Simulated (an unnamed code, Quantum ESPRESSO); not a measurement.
# HfPbO3 (Pm-3m): zone-centre phonons

Wanted: the vibrations of HfPbO3 (Pm-3m) at Γ, by two programs.

Calculated with Quantum ESPRESSO 7.5; DFT LDA, scalar-relativistic, plane waves, GBRV ultrasoft pseudopotentials.

**1. The starting structure**

The structure is cubic, space group Pm-3m (No. 221). The conventional cell has a = 4.155 Å, b = 4.155 Å, c = 4.155 Å, α = 90.00°, β = 90.00°, γ = 90.00°. Nearest to Hf lie 6 O at 2.08 Å. Nearest to Pb lie 12 O at 2.94 Å. Nearest to O lie 2 Hf at 2.08 Å. Farther neighbours and most contacts between anions are not listed.

As a file:

```cif
data_structure
_symmetry_space_group_name_H-M 'Pm-3m'
_symmetry_Int_Tables_number 221
_cell_length_a 4.1555
_cell_length_b 4.1555
_cell_length_c 4.1555
_cell_angle_alpha 90.000
_cell_angle_beta 90.000
_cell_angle_gamma 90.000
_cell_volume 71.76
loop_
_atom_site_label
_atom_site_type_symbol
_atom_site_symmetry_multiplicity
_atom_site_Wyckoff_symbol
_atom_site_fract_x
_atom_site_fract_y
_atom_site_fract_z
_atom_site_occupancy
Hf1 Hf 1 b 0.50000 0.50000 0.50000 1
Pb1 Pb 1 a 0.00000 0.00000 0.00000 1
O1 O 3 c 0.00000 0.50000 0.50000 1
```

**2. A probe with smearing**

Before anything dear is run, a loose run with smearing shows whether this is a metal and how far the cell is from rest.

probe.in reads:

```
&CONTROL
  calculation = 'scf'
  prefix      = 'x'
  outdir      = './tmp'
  pseudo_dir  = './pseudo'
  tprnfor     = .true.
  tstress     = .true.
  verbosity   = 'high'
/
&SYSTEM
  ibrav       = 1
  celldm(1)   = 7.85272101
  nat         = 5
  ntyp        = 3
  ecutwfc     = 45.0
  ecutrho     = 270.0
  occupations = 'smearing'
  smearing    = 'gaussian'
  degauss     = 0.01
/
&ELECTRONS
  conv_thr         = 1.0d-07
  mixing_beta      = 0.7
  electron_maxstep = 100
/
ATOMIC_SPECIES
 Hf    178.4900  Hf.upf
 Pb    207.2000  Pb.upf
 O      15.9990  O.upf
ATOMIC_POSITIONS crystal
 Hf     0.500000000   0.500000000   0.500000000
 Pb     0.000000000   0.000000000   0.000000000
 O      0.000000000   0.500000000   0.500000000
 O      0.500000000   0.000000000   0.500000000
 O      0.500000000   0.500000000   0.000000000
K_POINTS automatic
 4 4 4 0 0 0
```

The run is started by

```
$ OMP_NUM_THREADS=1 mpirun -n 4 pw.x -nk 4 -in probe.in > probe.out
```

The program printed:

```text
[banners, grids, parts of the stress and lines that vanish by symmetry left out]
Program PWSCF v.7.5
     bravais-lattice index     =            1
     lattice parameter (alat)  =       7.8527  a.u.
[...]
kinetic-energy cutoff     =      45.0000  Ry
     charge density cutoff     =     270.0000  Ry
     scf convergence threshold =      1.0E-07
[...]
Exchange-correlation= SLA  PZ   NOGX NOGC
                           (   1   1   0   0   0   0   0)
[...]
48 Sym. Ops., with inversion, found
[...]
(     0          1          0      )
                  (     0          0          1      )
[...]
(  0.0000000  1.0000000  0.0000000 )
                  (  0.0000000  0.0000000  1.0000000 )
[...]
(     0         -1          0      )
                  (     0          0          1      )
[...]
( -1.0000000  0.0000000  0.0000000 )
                  (  0.0000000  1.0000000  0.0000000 )
[...]
number of k points=    10  Gaussian smearing, width (Ry)=  0.0100
[...]
End of self-consistent calculation
[...]
the Fermi energy is    10.8716 ev
!    total energy              =    -419.97093772 Ry
[...]
convergence has been achieved in  10 iterations
[...]
atom    1 type  1   force =     0.00000000    0.00000000    0.00000000
     atom    2 type  2   force =     0.00000000    0.00000000    0.00000000
     atom    3 type  3   force =     0.00000000    0.00000000    0.00000000
     atom    4 type  3   force =     0.00000000    0.00000000    0.00000000
     atom    5 type  3   force =     0.00000000    0.00000000    0.00000000
[...]
Total force =     0.000000     Total SCF correction =     0.000000
[...]
total   stress  (Ry/bohr**3)                   (kbar)     P=      -95.97
[...]
XML data file, charge density, pseudopotentials, collected wavefunctions

   JOB DONE.
```

Elapsed: 8.8 s, on 4 MPI ranks of Arm Neoverse V1, shared host.

Read from the output:

| Quantity | Value |
| --- | --- |
| volume per atom | 14.35 Å³ |
| pressure | -9.597 GPa |
| gap on the k-mesh | 2.290 eV |

A gap of 2.3 eV opens on this mesh, so the crystal is taken as an insulator; the start stands at -9.6 GPa.

**3. Relaxing the cell and atoms**

The relaxation runs at a cutoff a fifth above that of the response, since stress converges more slowly with the basis than frequencies do. Forces and stress are brought to rest with tight thresholds.

relax.in reads:

```
&CONTROL
  calculation   = 'vc-relax'
  prefix        = 'x'
  outdir        = './tmp'
  pseudo_dir    = './pseudo'
  tprnfor       = .true.
  tstress       = .true.
  forc_conv_thr = 2.0d-05
  etot_conv_thr = 1.0d-07
  nstep         = 40
/
&SYSTEM
  ibrav       = 1
  celldm(1)   = 7.85272101
  nat         = 5
  ntyp        = 3
  ecutwfc     = 54
  ecutrho     = 324.0
  occupations = 'fixed'
  nbnd        = 24
/
&ELECTRONS
  conv_thr         = 1.0d-11
  mixing_beta      = 0.7
  electron_maxstep = 100
/
&IONS
/
&CELL
  press_conv_thr = 0.2
/
ATOMIC_SPECIES
 Hf    178.4900  Hf.upf
 Pb    207.2000  Pb.upf
 O      15.9990  O.upf
ATOMIC_POSITIONS crystal
 Hf     0.500000000   0.500000000   0.500000000
 Pb     0.000000000   0.000000000   0.000000000
 O      0.000000000   0.500000000   0.500000000
 O      0.500000000   0.000000000   0.500000000
 O      0.500000000   0.500000000   0.000000000
K_POINTS automatic
 6 6 6 0 0 0
```

The run is started by

```
$ OMP_NUM_THREADS=1 mpirun -n 4 pw.x -nk 4 -in relax.in > relax.out
```

The program printed:

```text
[banners, grids, parts of the stress and lines that vanish by symmetry left out]
[banner, memory and clock lines left out]
Program PWSCF v.7.5

[...]
kinetic-energy cutoff     =      54.0000  Ry
     charge density cutoff     =     324.0000  Ry
     scf convergence threshold =      1.0E-11
[...]
energy convergence thresh.=      1.0E-07
     force convergence thresh. =      2.0E-05
     press convergence thresh. =      2.0E-01
     Exchange-correlation= SLA  PZ   NOGX NOGC
                           (   1   1   0   0   0   0   0)
[...]
48 Sym. Ops., with inversion, found
[...]
number of k points=    20
[...]
End of self-consistent calculation
[...]
highest occupied, lowest unoccupied level (ev):     9.3421   11.6388
!    total energy              =    -419.97390649 Ry
[...]
convergence has been achieved in  16 iterations
[...]
atom    1 type  1   force =     0.00000000    0.00000000    0.00000000
     atom    2 type  2   force =     0.00000000    0.00000000    0.00000000
     atom    3 type  3   force =     0.00000000    0.00000000    0.00000000
     atom    4 type  3   force =     0.00000000    0.00000000    0.00000000
     atom    5 type  3   force =     0.00000000    0.00000000    0.00000000
     Total force =     0.000000     Total SCF correction =     0.000000
[...]
total   stress  (Ry/bohr**3)                   (kbar)     P=      -95.64
[...]
number of bfgs steps    =   0
[...]
CELL_PARAMETERS (alat=  7.85272101)
[...]
ATOMIC_POSITIONS (crystal)
Hf               0.5000000000        0.5000000000        0.5000000000
Pb               0.0000000000        0.0000000000        0.0000000000
O                0.0000000000        0.5000000000        0.5000000000
O                0.5000000000        0.0000000000        0.5000000000
[...]
New effective cutoffs (rho, wfc):  334.74   55.77
[...]
End of self-consistent calculation
[...]
highest occupied, lowest unoccupied level (ev):    10.0912   12.4898
!    total energy              =    -419.98270961 Ry
[...]
convergence has been achieved in  10 iterations
[...]
atom    1 type  1   force =     0.00000000    0.00000000    0.00000000
     atom    2 type  2   force =     0.00000000    0.00000000    0.00000000
     atom    3 type  3   force =     0.00000000    0.00000000    0.00000000
     atom    4 type  3   force =     0.00000000    0.00000000    0.00000000
     atom    5 type  3   force =     0.00000000    0.00000000    0.00000000
     Total force =     0.000000     Total SCF correction =     0.000000
[...]
total   stress  (Ry/bohr**3)                   (kbar)     P=      -12.79
[...]
number of bfgs steps    =   1
[...]
CELL_PARAMETERS (alat=  7.85272101)
[...]
ATOMIC_POSITIONS (crystal)
[...]
New effective cutoffs (rho, wfc):  336.39   56.05
[...]
End of self-consistent calculation
[...]
highest occupied, lowest unoccupied level (ev):    10.2204   12.6211
!    total energy              =    -419.98284305 Ry
[...]
convergence has been achieved in  10 iterations
[...]
atom    1 type  1   force =     0.00000000    0.00000000    0.00000000
     atom    2 type  2   force =     0.00000000    0.00000000    0.00000000
     atom    3 type  3   force =     0.00000000    0.00000000    0.00000000
     atom    4 type  3   force =     0.00000000    0.00000000    0.00000000
[...]
Total force =     0.000000     Total SCF correction =     0.000000
[...]
total   stress  (Ry/bohr**3)                   (kbar)     P=        1.30
[...]
number of bfgs steps    =   2
[...]
CELL_PARAMETERS (alat=  7.85272101)
[...]
ATOMIC_POSITIONS (crystal)
[...]
New effective cutoffs (rho, wfc):  336.24   56.02
[...]
End of self-consistent calculation
[...]
highest occupied, lowest unoccupied level (ev):    10.2085   12.6089
!    total energy              =    -419.98284442 Ry
[...]
convergence has been achieved in   8 iterations
[...]
Total force =     0.000000     Total SCF correction =     0.000000
[...]
total   stress  (Ry/bohr**3)                   (kbar)     P=       -0.02
[...]
number of bfgs steps    =   3
[...]
small trust_radius: resetting bfgs history
[...]
CELL_PARAMETERS (alat=  7.85272101)
[...]
ATOMIC_POSITIONS (crystal)
[...]
New effective cutoffs (rho, wfc):  336.24   56.02
[...]
End of self-consistent calculation
[...]
highest occupied, lowest unoccupied level (ev):    10.2086   12.6091
!    total energy              =    -419.98284442 Ry
[...]
convergence has been achieved in   3 iterations
[...]
atom    3 type  3   force =     0.00000000    0.00000000    0.00000000
     atom    4 type  3   force =     0.00000000    0.00000000    0.00000000
     atom    5 type  3   force =     0.00000000    0.00000000    0.00000000
     Total force =     0.000000     Total SCF correction =     0.000000
[...]
total   stress  (Ry/bohr**3)                   (kbar)     P=        0.00
[...]
bfgs converged in   5 scf cycles and   4 bfgs steps
[...]
End of BFGS Geometry Optimization
     Final enthalpy           =    -419.9828444175 Ry
     File ./tmp/x.bfgs deleted, as requested
[...]
CELL_PARAMETERS (alat=  7.85272101)
[...]
ATOMIC_POSITIONS (crystal)
[...]
O                0.5000000000        0.0000000000        0.5000000000
O                0.5000000000        0.5000000000        0.0000000000
[...]
Final scf calculation at the relaxed structure.
[...]
kinetic-energy cutoff     =      54.0000  Ry
     charge density cutoff     =     324.0000  Ry
     scf convergence threshold =      1.0E-13
[...]
press convergence thresh. =      2.0E-01
     Exchange-correlation= SLA  PZ   NOGX NOGC
                           (   1   1   0   0   0   0   0)
[...]
48 Sym. Ops., with inversion, found
[...]
number of k points=    20
[...]
End of self-consistent calculation
[...]
highest occupied, lowest unoccupied level (ev):    10.2088   12.6091
!    total energy              =    -419.98257787 Ry
[...]
convergence has been achieved in  15 iterations
[...]
atom    1 type  1   force =     0.00000000    0.00000000    0.00000000
     atom    2 type  2   force =     0.00000000    0.00000000    0.00000000
     atom    3 type  3   force =     0.00000000    0.00000000    0.00000000
     atom    4 type  3   force =     0.00000000    0.00000000    0.00000000
     atom    5 type  3   force =     0.00000000    0.00000000    0.00000000
     Total force =     0.000000     Total SCF correction =     0.000000
[...]
total   stress  (Ry/bohr**3)                   (kbar)     P=       -0.36
[...]
XML data file, charge density, pseudopotentials, collected wavefunctions
```

The job ended after 81 s (4 MPI ranks; 5.4 min of CPU time).

Relaxation path:

```
step  energy less that of the first step (eV)  largest force (eV/Å)  pressure (GPa)  volume (Å³)
   1                                   0.0000                0.0000           -9.56        71.76
   2                                  -0.1198                0.0000           -1.28        68.31
   3                                  -0.1216                0.0000            0.13        67.81
   4                                  -0.1216                0.0000            0.00        67.86
   5                                  -0.1216                0.0000            0.00        67.86
   6                                  -0.1180                0.0000           -0.04        67.86
```

| conventional cell, symmetrised | before | after | change |
| --- | --- | --- | --- |
| a (Å) | 4.155 | 4.079 | -1.8 % |
| b (Å) | 4.155 | 4.079 | -1.8 % |
| c (Å) | 4.155 | 4.079 | -1.8 % |
| volume (Å³/atom) | 14.35 | 13.57 | -5.4 % |

The relaxed structure:

```
Hf Pb O
1.0
     4.07881    0.00000    0.00000
     0.00000    4.07881    0.00000
     0.00000    0.00000    4.07881
Hf Pb O
1 1 3
Direct
  0.50000 0.50000 0.50000
  0.00000 0.00000 0.00000
  0.00000 0.50000 0.50000
  0.50000 0.00000 0.50000
  0.50000 0.50000 0.00000
```

The last row of the table of steps is pw.x's closing run on a basis chosen anew for the final cell, so its energy can jump.

Read from the output:

```
volume per atom   : 13.57 Å³
pressure          : -0.036 GPa
gap on the k-mesh : 2.400 eV
```

The volume changes by -5.4 % from the cell with which this run began.

**4. Ground state**

Perturbation theory inherits every error of the wavefunctions, so the threshold is set near the limit of the arithmetic. With a gap, occupations are fixed, which also allows the response to an electric field.

scf.in reads:

```
&CONTROL
  calculation = 'scf'
  prefix      = 'x'
  outdir      = './tmp'
  pseudo_dir  = './pseudo'
  tprnfor     = .true.
  tstress     = .true.
/
&SYSTEM
  ibrav       = 1
  celldm(1)   = 7.70783653
  nat         = 5
  ntyp        = 3
  ecutwfc     = 45.0
  ecutrho     = 270.0
  occupations = 'fixed'
  nbnd        = 24
/
&ELECTRONS
  conv_thr         = 1.0d-12
  mixing_beta      = 0.7
  electron_maxstep = 100
/
ATOMIC_SPECIES
 Hf    178.4900  Hf.upf
 Pb    207.2000  Pb.upf
 O      15.9990  O.upf
ATOMIC_POSITIONS crystal
 Hf     0.500000000   0.500000000   0.500000000
 Pb     0.000000000   0.000000000   0.000000000
 O      0.000000000   0.500000000   0.500000000
 O      0.500000000   0.000000000   0.500000000
 O      0.500000000   0.500000000   0.000000000
K_POINTS automatic
 6 6 6 0 0 0
```

The run is started by

```
$ OMP_NUM_THREADS=1 mpirun -n 4 pw.x -nk 4 -in scf.in > scf.out
```

The program printed:

```text
[banners, grids, parts of the stress and lines that vanish by symmetry left out]
[banner, memory and clock lines left out]
Program PWSCF v.7.5

[...]
kinetic-energy cutoff     =      45.0000  Ry
     charge density cutoff     =     270.0000  Ry
     scf convergence threshold =      1.0E-12
[...]
Exchange-correlation= SLA  PZ   NOGX NOGC
                           (   1   1   0   0   0   0   0)
[...]
48 Sym. Ops., with inversion, found
[...]
number of k points=    20
[...]
End of self-consistent calculation
[...]
highest occupied, lowest unoccupied level (ev):    10.2094   12.6092
!    total energy              =    -419.98057782 Ry
[...]
convergence has been achieved in  19 iterations
[...]
atom    1 type  1   force =     0.00000000    0.00000000    0.00000000
     atom    2 type  2   force =     0.00000000    0.00000000    0.00000000
     atom    3 type  3   force =     0.00000000    0.00000000    0.00000000
     atom    4 type  3   force =     0.00000000    0.00000000    0.00000000
     atom    5 type  3   force =     0.00000000    0.00000000    0.00000000
     Total force =     0.000000     Total SCF correction =     0.000000
[...]
total   stress  (Ry/bohr**3)                   (kbar)     P=       -0.94
[...]
XML data file, charge density, pseudopotentials, collected wavefunctions
```

Wall time 19 s (4 MPI ranks).

This step gave:

- pressure: -0.09400 GPa

The cell stands at -0.094 GPa, close enough for phonons.

(Part 1 of 3 ends here.)

[Host names and launcher messages were left out of these logs when they were recorded.]

[Logs are printed without paths, hosts, clocks, repeated set-up lines and the standing remarks that a program may print on its own settings, such as how far it seeks lower states.]

[Hosts, paths, dates, database ids (printed as entryN), source tags and the programs' standing remarks are cut or masked in the printed files.]
